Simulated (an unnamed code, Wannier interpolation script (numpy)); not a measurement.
# ZrRu: Hall response under strain

How sensitive is the Hall response of ZrRu to the lattice?

Method: PBE, plane waves, spinors with spin–orbit coupling; Wannier interpolation on the unnamed code's states.

### Step 1. The starting structure

It takes space group Pm-3m (No. 221, cubic). Conventional cell: a = 3.253 Å, b = 3.253 Å, c = 3.253 Å, α = 90.00°, β = 90.00°, γ = 90.00°. Zr has 8 Ru at 2.82 Å nearest. Ru has 8 Zr at 2.82 Å nearest. Farther neighbours are not listed.

The cell is taken from the Crystallography Open Database. 

### Step 2. Self-consistent run, the unnamed code

Without spin–orbit coupling the spin Hall conductivity of a non-magnetic crystal vanishes, so the run uses two-component states. It also sets the energy scale for the windows of the Wannier step. A path through the zone is solved too, as a test for the model.

input.yaml reads:

```yaml
crystal:
  lattice:
    - [3.253, 0.0, 0.0]
    - [0.0, 3.253, 0.0]
    - [0.0, 0.0, 3.253]
  atoms:
    - { symbol: Zr, position: [0.5, 0.5, 0.5] }
    - { symbol: Ru, position: [0.0, 0.0, 0.0] }
kpoints:
  mp_grid: { grid: [7, 7, 7] }
  band_path:
    path:
      - [0.0, 0.0, 0.0]
      - [0.0, 0.5, 0.0]
      - [0.5, 0.5, 0.0]
      - [0.0, 0.0, 0.0]
      - [0.5, 0.5, 0.5]
      - [0.0, 0.5, 0.0]
    npoints: 15
scf:
  occupations: { method: fermi_dirac, width: 0.05 }
  n_extra_bands: 26
  max_iter: 120
hamiltonian:
  xc: pbe
magnetization:
  noncollinear: true
  spin_orbit: true
output:
  write_bands: true
  eigenvalues: true
checkpoint:
  write: ck
```

On the command line:

```bash
dft run input.yaml --threads 2 --pin off --max-ram 5120MiB --backend cpu --events-out ev --progress --plain --runs-dir out
```

Numbers of over 12 decimals in the logs are rounded to 6 here.

Log:

```text
scf.n_extra_bands = 26 over 28 filled bands (N_el = 28.0): the run solves 54 bands
Engine: dft, aarch64-unknown-linux-gnu
Pseudopotentials: kind: paw_fr
Pseudopotential: Zr, paw_fr, valence charge 12, recommended cutoff 420 eV (normal), Zr.paw#standard-fr
Pseudopotential: Ru, paw_fr, valence charge 16, recommended cutoff 420 eV (normal), Ru.paw#standard-fr
Functional definition: PBE
[...]
k-point 0: bands = [... 24 lower, 17.2377, 17.2377, 17.4232, 17.4232, 20.7076, 20.7076, 20.7076, 20.7076, ... 22 higher]
  k-point 1: bands = [... 24 lower, 17.2715, 17.2715, 17.4673, 17.4673, 20.2496, 20.2496, 20.8662, 20.8662, ... 22 higher]
  k-point 2: bands = [... 24 lower, 17.2689, 17.2689, 17.7154, 17.7154, 19.1554, 19.1554, 20.9573, 20.9573, ... 22 higher]
  k-point 19: bands = [... 24 lower, 17.0311, 17.0311, 17.1095, 17.1095, 19.2499, 19.2499, 19.2837, 19.2837, ... 22 higher]
[key lines of the parts left out:]
SCF converged after 9 iterations
Magnetization: |M| = 0.0000 μB,  M = (+0.0000, +0.0000, +0.0000) μB
Free energy (F): -10066.254885 eV
Fermi energy:    18.859368 eV
```

It took 14 s on 2 threads of Arm Neoverse V1, shared host; peak memory 0.57 GiB.

Numbers from this step:

| Item | Value |
| --- | --- |
| Fermi energy | 18.86 eV |

The run, held to time reversal, converged; its Fermi energy lies at 18.86 eV on this program's zero.

### Step 3. Wannier functions

Hall sums need up to millions of k-points, far too many to solve directly. Wannier functions carry the Hamiltonian from a coarse mesh to any point. States in the frozen window are kept exactly on the mesh, and the wide outer window gives the s and p orbitals states to project on.

Trial orbitals: Zr 5s, Zr 5p, Zr 4d, Ru 5s, Ru 5p and Ru 4d (36 spinor functions). The windows are counted from the Fermi energy of the run before: outer to 37.3 eV above it, frozen to 3.0 eV.

input.yaml, the sections that differ from step 2:

```yaml
kpoints:
  mp_grid: { grid: [7, 7, 7] }
checkpoint:
  read: ck
output:
  wannier:
    kmesh: [4, 4, 4]
    projections:
      - { species: Zr, l: s, shell: 5 }
      - { species: Zr, l: p, shell: 5 }
      - { species: Zr, l: d, shell: 4 }
      - { species: Ru, l: s, shell: 5 }
      - { species: Ru, l: p, shell: 5 }
      - { species: Ru, l: d, shell: 4 }
    seedname: w
    disentanglement: { window: [12.03, 56.18], frozen_window: [12.03, 21.86] }
# crystal, scf, hamiltonian, magnetization: as in step 2
```

Log:

```text
Zr: the file doesn't list 5p, so it is added from the neutral free atom; the dataset's partial waves leave at most 3.6e-4 of an orbital's norm unspanned inside its sphere
Ru: the file doesn't list 5p, so it is added from the neutral free atom; the dataset's partial waves leave at most 2.3e-2 of an orbital's norm unspanned inside its sphere
[...]
Crystal: 2 atoms, lattice volume = 34.423 Å³
[...]
k-point 0: bands = [... 24 lower, 17.2378, 17.2378, 17.4232, 17.4232, 20.7076, 20.7076, 20.7076, 20.7076, ... 22 higher]
  k-point 1: bands = [... 24 lower, 17.2715, 17.2715, 17.4673, 17.4673, 20.2496, 20.2496, 20.8662, 20.8662, ... 22 higher]
  k-point 2: bands = [... 24 lower, 17.2689, 17.2689, 17.7154, 17.7154, 19.1554, 19.1554, 20.9573, 20.9573, ... 22 higher]
  k-point 19: bands = [... 24 lower, 17.0311, 17.0311, 17.1095, 17.1095, 19.2499, 19.2499, 19.2837, 19.2837, ... 22 higher]
[key lines of the parts left out:]
SCF converged after 3 iterations
Magnetization: |M| = 0.0000 μB,  M = (+0.0000, +0.0000, +0.0000) μB
Free energy (F): -10066.254885 eV
Fermi energy:    18.859372 eV
```

Run time: 29 s. Hardware: 2 threads; peak memory 0.81 GiB.

The run warns that some states missed the solver's threshold; the test on the path below shows whether that reached the model.

The run wrote the overlaps, projections and energies for the next step.

### Step 4. Berry-phase sums

Now the model is summed over the zone. Several meshes show the convergence; the finer ones use the symmetry of the state to skip equivalent points.

A script picks the subspace from the projections, lowers the spread by a short descent, and takes spin and orbital operators from the orthonormalised projections. Pairs of states closer than 0.02 eV are damped in the spin and orbital sums (the key broadening serves the optics alone). Meshes are rounded to multiples of the Wannier mesh, and the results are averaged over the point group, which imposes its zeros and equalities. The tops of the windows are set anew from the energies on the Wannier mesh. 

berry.in reads:

```
seed = w
model = projections
fermi_energy = 18.85937
temperature = 300
threads = 2
electrons = 12
meshes = 20 20 20  44 44 44  64 64 64
reduce_mesh = true
outer_window = 12.03 55.77
frozen_window = 12.03 21.86
subspace_iterations = 15
spread_steps = 150
start = atomic
broadening = 0.1
bands_file = bands.tsv
path = 0 0 0  0 0.5 0  0.5 0.5 0  0 0 0  0.5 0.5 0.5  0 0.5 0
check_window = 1.5
```

On the command line:

```bash
python berry.py berry.in
```

Log:

```text
Wannier interpolation of Berry-phase quantities

 bands 88, functions 36, k-points 64 (4 4 4), neighbours 6
 states in the outer window: 62 to 70; frozen: 16 to 20
 subspace: Omega_I = 34.3569 A^2 after 15 iterations; least singular value of the projections 4.00e-02; spread descent 42 steps; share on the trial orbitals 0.9846
 total spread 54.9351 A^2
   n      centre (A)                     spread (A^2)
   1    1.6265    1.6265    1.6265     1.8565
   2    1.6265    1.6265    1.6265     1.8565
   3    1.6265    1.6265    1.6265     2.3825
   4    1.6265    1.6265    1.6265     2.3825
   5    1.6265    1.6265    1.6265     2.3832
   6    1.6265    1.6265    1.6265     2.3832
[...]
sums are averaged over 96 operations of the point group (48 with time reversal)
 Fermi level of the model for 12 electrons at 300 K: 18.9233 eV (+64 meV from the typed one)

 bands on the path within 1.5 eV of the Fermi level: miss against the run's own, r.m.s. 30.7 meV, largest 150 meV (728 levels)
 model ready after 10 s

 anomalous Hall conductivity at the Fermi level (S/cm)
   mesh            T = 0: yz          zx          xy    |  T: yz          zx          xy       seconds   points summed
   20   20   20          0.0         0.0         0.0  |         0.0         0.0         0.0      12.0      8000
   44   44   44          0.0         0.0         0.0  |         0.0         0.0         0.0       5.4      3584
   64   64   64          0.0         0.0         0.0  |         0.0         0.0         0.0      15.7     10560
 mesh 20 20 20: spin Hall z:xy x:yz y:zx     111.6     111.6     111.6; orbital    3429.6    3429.6    3429.6; Nernst   0.000   0.000   0.000
 mesh 44 44 44: spin Hall z:xy x:yz y:zx      87.4      87.4      87.4; orbital    3405.5    3405.5    3405.5; Nernst   0.000   0.000   0.000
 mesh 64 64 64: spin Hall z:xy x:yz y:zx     109.6     109.6     109.6; orbital    3368.9    3368.9    3368.9; Nernst   0.000   0.000   0.000
 largest part removed by the averaging on the shifted mesh 20 20 20 (noise of model and mesh): ahc 0, shc 7, ohc 115

 at the Fermi level, T = 300 K: states below 12.000, density of states 0.494 /eV a cell
[...]
plasma energies xx yy zz (eV):    4.745    4.745    4.745
[...]
spin Hall conductivity ((hbar/e) S/cm); rows current, columns field
   x         0.0        0.0        0.0
             0.0        0.0      109.6
             0.0     -109.6        0.0
   y         0.0        0.0     -109.6
             0.0        0.0        0.0
           109.6        0.0        0.0
   z         0.0      109.6        0.0
          -109.6        0.0        0.0
             0.0        0.0        0.0
 orbital (atom-centred) Hall conductivity ((hbar/e) S/cm); rows current, columns field
   x         0.0        0.0        0.0
             0.0        0.0     3368.9
             0.0    -3368.9        0.0
   y         0.0        0.0    -3368.9
             0.0        0.0        0.0
          3368.9        0.0        0.0
   z         0.0     3368.9        0.0
         -3368.9        0.0        0.0
             0.0        0.0        0.0
[...]
done after 43 s
```

Run time: 43 s. Hardware: 2 threads; peak memory 0.33 GiB.

Counting electrons on the dense mesh moves the Fermi energy by +64 meV from the typed one; the mesh and smearing of the self-consistent run and the miss of the model all enter. All sums of the script use the moved value.

The model follows the run's bands within 1.5 eV of the Fermi energy to 31 meV r.m.s. and 150 meV at worst, inside the 50 and 400 meV that were set as limits.

On the meshes from coarse to fine the spin Hall component z:xy at 300 K reads 112, 87 and 110 (hbar/e) S/cm. The last step changes it by about 20 %, so the sum is not converged.

T = 300 K, mesh [64, 64, 64]. Spin Hall conductivity, z:xy = x:yz = y:zx against shift of the Fermi energy, zero at the neutral filling:

```tsv
shift of the Fermi energy (eV)	spin Hall conductivity, z:xy = x:yz = y:zx ((hbar/e) S/cm)
-1.50	420
-1.40	206
-1.35	184
-1.25	156
-1.20	144
-1.10	118
-1.00	103
-0.95	103
-0.85	78.3
-0.75	63.2
-0.70	58.6
-0.60	54.7
-0.55	50.4
-0.45	51.8
-0.35	54.4
-0.30	53.5
-0.20	63.4
-0.10	73.4
-0.05	90.5
0.00	110
0.05	127
0.10	137
0.20	131
0.30	178
0.35	279
0.45	1014
0.55	844
0.60	632
0.70	468
0.75	430
0.85	443
0.95	496
1.00	514
1.10	535
1.20	427
1.25	362
1.35	230
1.40	192
1.50	167
```

### Step 5. The state with spin–orbit coupling, the unnamed code

The cell is changed (volume strain -0.030, counted from the unstrained cell), and the chain is run anew.

The cell differs from the one that the last finished run ended in (a 3.253 → 3.220 Å, b 3.253 → 3.220 Å, c 3.253 → 3.220 Å).

input.yaml, the sections that differ from step 3:

```yaml
crystal:
  lattice:
    - [3.22013917, 0.0, 0.0]
    - [0.0, 3.22013917, 0.0]
    - [0.0, 0.0, 3.22013917]
  atoms:
    - { symbol: Zr, position: [0.5, 0.5, 0.5] }
    - { symbol: Ru, position: [0.0, 0.0, 0.0] }
kpoints:
  mp_grid: { grid: [7, 7, 7] }
  band_path:
    path:
      - [0.0, 0.0, 0.0]
      - [0.0, 0.5, 0.0]
      - [0.5, 0.5, 0.0]
      - [0.0, 0.0, 0.0]
      - [0.5, 0.5, 0.5]
      - [0.0, 0.5, 0.0]
    npoints: 15
output:
  write_bands: true
  eigenvalues: true
checkpoint:
  write: ck
# scf, hamiltonian, magnetization: as in step 3
```

On the command line:

```bash
dft run input.yaml --threads 2 --pin off --max-ram 5120MiB --backend cpu --events-out ev --progress --plain --runs-dir out
```

Log:

```text
[...]
Crystal: 2 atoms, lattice volume = 33.391 Å³
Basis set: ecut = 420 eV, 619 PW (Γ)
Bands: 54, of which v1, the nominal top of the filled ones, is band 28 counted from 1 (27 counted from 0)
Symmetry: 48 space group operations + 48 with time reversal
[...]
k-points: 20 of 343
Projection manifold: j_resolved (fully-relativistic pseudo-atomic orbitals)
[...]
k-point 0: bands = [... 24 lower, 17.8523, 17.8523, 18.0381, 18.0381, 21.4439, 21.4439, 21.4439, 21.4439, ... 22 higher]
  k-point 1: bands = [... 24 lower, 17.8871, 17.8871, 18.0852, 18.0852, 20.9580, 20.9580, 21.6141, 21.6141, ... 22 higher]
  k-point 2: bands = [... 24 lower, 17.8863, 17.8863, 18.3453, 18.3453, 19.8056, 19.8056, 21.7106, 21.7106, ... 22 higher]
  k-point 19: bands = [... 24 lower, 17.6501, 17.6501, 17.7530, 17.7530, 19.9548, 19.9548, 19.9903, 19.9903, ... 22 higher]
[key lines of the parts left out:]
SCF converged after 11 iterations
Magnetization: |M| = 0.0000 μB,  M = (+0.0000, +0.0000, +0.0000) μB
Free energy (F): -10066.214363 eV
Fermi energy:    19.538280 eV
```

Elapsed: 15 s, on 2 threads; peak memory 0.56 GiB; 29 s of CPU time.

Read from the output:

| Quantity | Value |
| --- | --- |
| Fermi energy | 19.54 eV |

The run, held to time reversal, converged; its Fermi energy lies at 19.54 eV on this program's zero.

### Step 6. Wannier functions

The Wannier step is made anew for this run.

Trial orbitals: Zr 5s, Zr 5p, Zr 4d, Ru 5s, Ru 5p and Ru 4d (36 spinor functions). The windows are counted from the Fermi energy of the run before: outer to 38.1 eV above it, frozen to 3.0 eV.

input.yaml, the sections that differ from step 5:

```yaml
kpoints:
  mp_grid: { grid: [7, 7, 7] }
checkpoint:
  read: ck
output:
  wannier:
    kmesh: [4, 4, 4]
    projections:
      - { species: Zr, l: s, shell: 5 }
      - { species: Zr, l: p, shell: 5 }
      - { species: Zr, l: d, shell: 4 }
      - { species: Ru, l: s, shell: 5 }
      - { species: Ru, l: p, shell: 5 }
      - { species: Ru, l: d, shell: 4 }
    seedname: w
    disentanglement: { window: [12.62, 57.62], frozen_window: [12.62, 22.54] }
# crystal, scf, hamiltonian, magnetization: as in step 5
```

Log:

```text
[...]
Crystal: 2 atoms, lattice volume = 33.391 Å³
Basis set: ecut = 420 eV, 619 PW (Γ)
Bands: 54, of which v1, the nominal top of the filled ones, is band 28 counted from 1 (27 counted from 0)
Symmetry: 48 space group operations + 48 with time reversal
[...]
k-points: 20 of 343
Projection manifold: j_resolved (fully-relativistic pseudo-atomic orbitals)
[...]
k-point 0: bands = [... 24 lower, 17.8524, 17.8524, 18.0381, 18.0381, 21.4439, 21.4439, 21.4439, 21.4439, ... 22 higher]
  k-point 1: bands = [... 24 lower, 17.8871, 17.8871, 18.0852, 18.0852, 20.9580, 20.9580, 21.6141, 21.6141, ... 22 higher]
  k-point 2: bands = [... 24 lower, 17.8863, 17.8863, 18.3454, 18.3454, 19.8056, 19.8056, 21.7106, 21.7106, ... 22 higher]
  k-point 19: bands = [... 24 lower, 17.6500, 17.6500, 17.7530, 17.7530, 19.9548, 19.9548, 19.9903, 19.9903, ... 22 higher]
[key lines of the parts left out:]
SCF converged after 3 iterations
Magnetization: |M| = 0.0000 μB,  M = (+0.0000, +0.0000, +0.0000) μB
Free energy (F): -10066.214363 eV
Fermi energy:    19.538279 eV
```

Run time: 29 s. Hardware: 2 threads; peak memory 0.81 GiB; 55 s of CPU time.

The run warns that some states missed the solver's threshold; the test on the path below shows whether that reached the model.

The run wrote the overlaps, projections and energies for the next step.

### Step 7. Berry-phase sums

The script again builds its own model from the overlaps and sums it.

berry.in reads:

```
seed = w
model = projections
fermi_energy = 19.53828
temperature = 300
threads = 2
electrons = 12
meshes = 20 20 20  44 44 44  64 64 64
reduce_mesh = true
outer_window = 12.62 57.43
frozen_window = 12.62 22.54
subspace_iterations = 15
spread_steps = 150
start = atomic
l_leaves_out = 2 5  # p shells of the metals
broadening = 0.1
bands_file = bands.tsv
path = 0 0 0  0 0.5 0  0.5 0.5 0  0 0 0  0.5 0.5 0.5  0 0.5 0
check_window = 1.5
```

On the command line:

```bash
python berry.py berry.in
```

Log:

```text
Wannier interpolation of Berry-phase quantities

 bands 88, functions 36, k-points 64 (4 4 4), neighbours 6
 states in the outer window: 62 to 70; frozen: 16 to 20
 subspace: Omega_I = 33.9718 A^2 after 15 iterations; least singular value of the projections 3.74e-02; spread descent 42 steps; share on the trial orbitals 0.9843
 total spread 54.2342 A^2
   n      centre (A)                     spread (A^2)
   1    1.6101    1.6101    1.6101     1.8330
   2    1.6101    1.6101    1.6101     1.8330
   3    1.6101    1.6101    1.6101     2.3419
   4    1.6101    1.6101    1.6101     2.3419
   5    1.6101    1.6101    1.6101     2.3426
   6    1.6101    1.6101    1.6101     2.3426
[...]
sums are averaged over 96 operations of the point group (48 with time reversal)
 Fermi level of the model for 12 electrons at 300 K: 19.6055 eV (+67 meV from the typed one)

 bands on the path within 1.5 eV of the Fermi level: miss against the run's own, r.m.s. 33.5 meV, largest 165 meV (688 levels)
 model ready after 10 s

 anomalous Hall conductivity at the Fermi level (S/cm)
   mesh            T = 0: yz          zx          xy    |  T: yz          zx          xy       seconds   points summed
   20   20   20          0.0         0.0         0.0  |         0.0         0.0         0.0      11.7      8000
   44   44   44          0.0         0.0         0.0  |         0.0         0.0         0.0       5.4      3584
   64   64   64          0.0         0.0         0.0  |         0.0         0.0         0.0      15.9     10560
 mesh 20 20 20: spin Hall z:xy x:yz y:zx     106.9     106.9     106.9; orbital    3094.6    3094.6    3094.6; Nernst   0.000   0.000   0.000
 mesh 44 44 44: spin Hall z:xy x:yz y:zx     134.7     134.7     134.7; orbital    3040.2    3040.2    3040.2; Nernst   0.000   0.000   0.000
 mesh 64 64 64: spin Hall z:xy x:yz y:zx     106.0     106.0     106.0; orbital    3056.4    3056.4    3056.4; Nernst   0.000   0.000   0.000
 largest part removed by the averaging on the shifted mesh 20 20 20 (noise of model and mesh): ahc 0, shc 9, ohc 95

 at the Fermi level, T = 300 K: states below 12.000, density of states 0.510 /eV a cell
[...]
plasma energies xx yy zz (eV):    5.053    5.053    5.053
[...]
spin Hall conductivity ((hbar/e) S/cm); rows current, columns field
   x         0.0        0.0        0.0
             0.0        0.0      106.0
             0.0     -106.0        0.0
   y         0.0        0.0     -106.0
             0.0        0.0        0.0
           106.0        0.0        0.0
   z         0.0      106.0        0.0
          -106.0        0.0        0.0
             0.0        0.0        0.0
 orbital (atom-centred) Hall conductivity ((hbar/e) S/cm); rows current, columns field
   x         0.0        0.0        0.0
             0.0        0.0     3056.4
             0.0    -3056.4        0.0
   y         0.0        0.0    -3056.4
             0.0        0.0        0.0
          3056.4        0.0        0.0
   z         0.0     3056.4        0.0
         -3056.4        0.0        0.0
             0.0        0.0        0.0
[...]
done after 43 s
```

Elapsed: 43 s, on 2 threads; peak memory 0.33 GiB; 78 s of CPU time.

Counting electrons on the dense mesh moves the Fermi energy by +67 meV from the typed one; the mesh and smearing of the self-consistent run and the miss of the model all enter. All sums of the script use the moved value.

The model follows the run's bands within 1.5 eV of the Fermi energy to 34 meV r.m.s. and 165 meV at worst, inside the 50 and 400 meV that were set as limits.

On the meshes from coarse to fine the spin Hall component z:xy at 300 K reads 107, 135 and 106 (hbar/e) S/cm. The last step changes it by about 27 %, so the sum is not converged.

(Part 1 of 2 ends here.)

[Logs and program files are shortened in this print: banners, set-up blocks, solver, clock and traceback lines can be left out without a mark of their own.]

[Logs are printed without paths, hosts, clocks, repeated set-up lines and the standing remarks that a program may print on its own settings, such as how far it seeks lower states.]

[Hosts, paths, dates, database ids (printed as entryN), source tags and the programs' standing remarks are cut or masked in the printed files.]

[Where a cell is said to come from a database of computed structures, the database is the Materials Project.]

[Lattice constants of own cells that a recipe calls measured were typed without a cited source.]
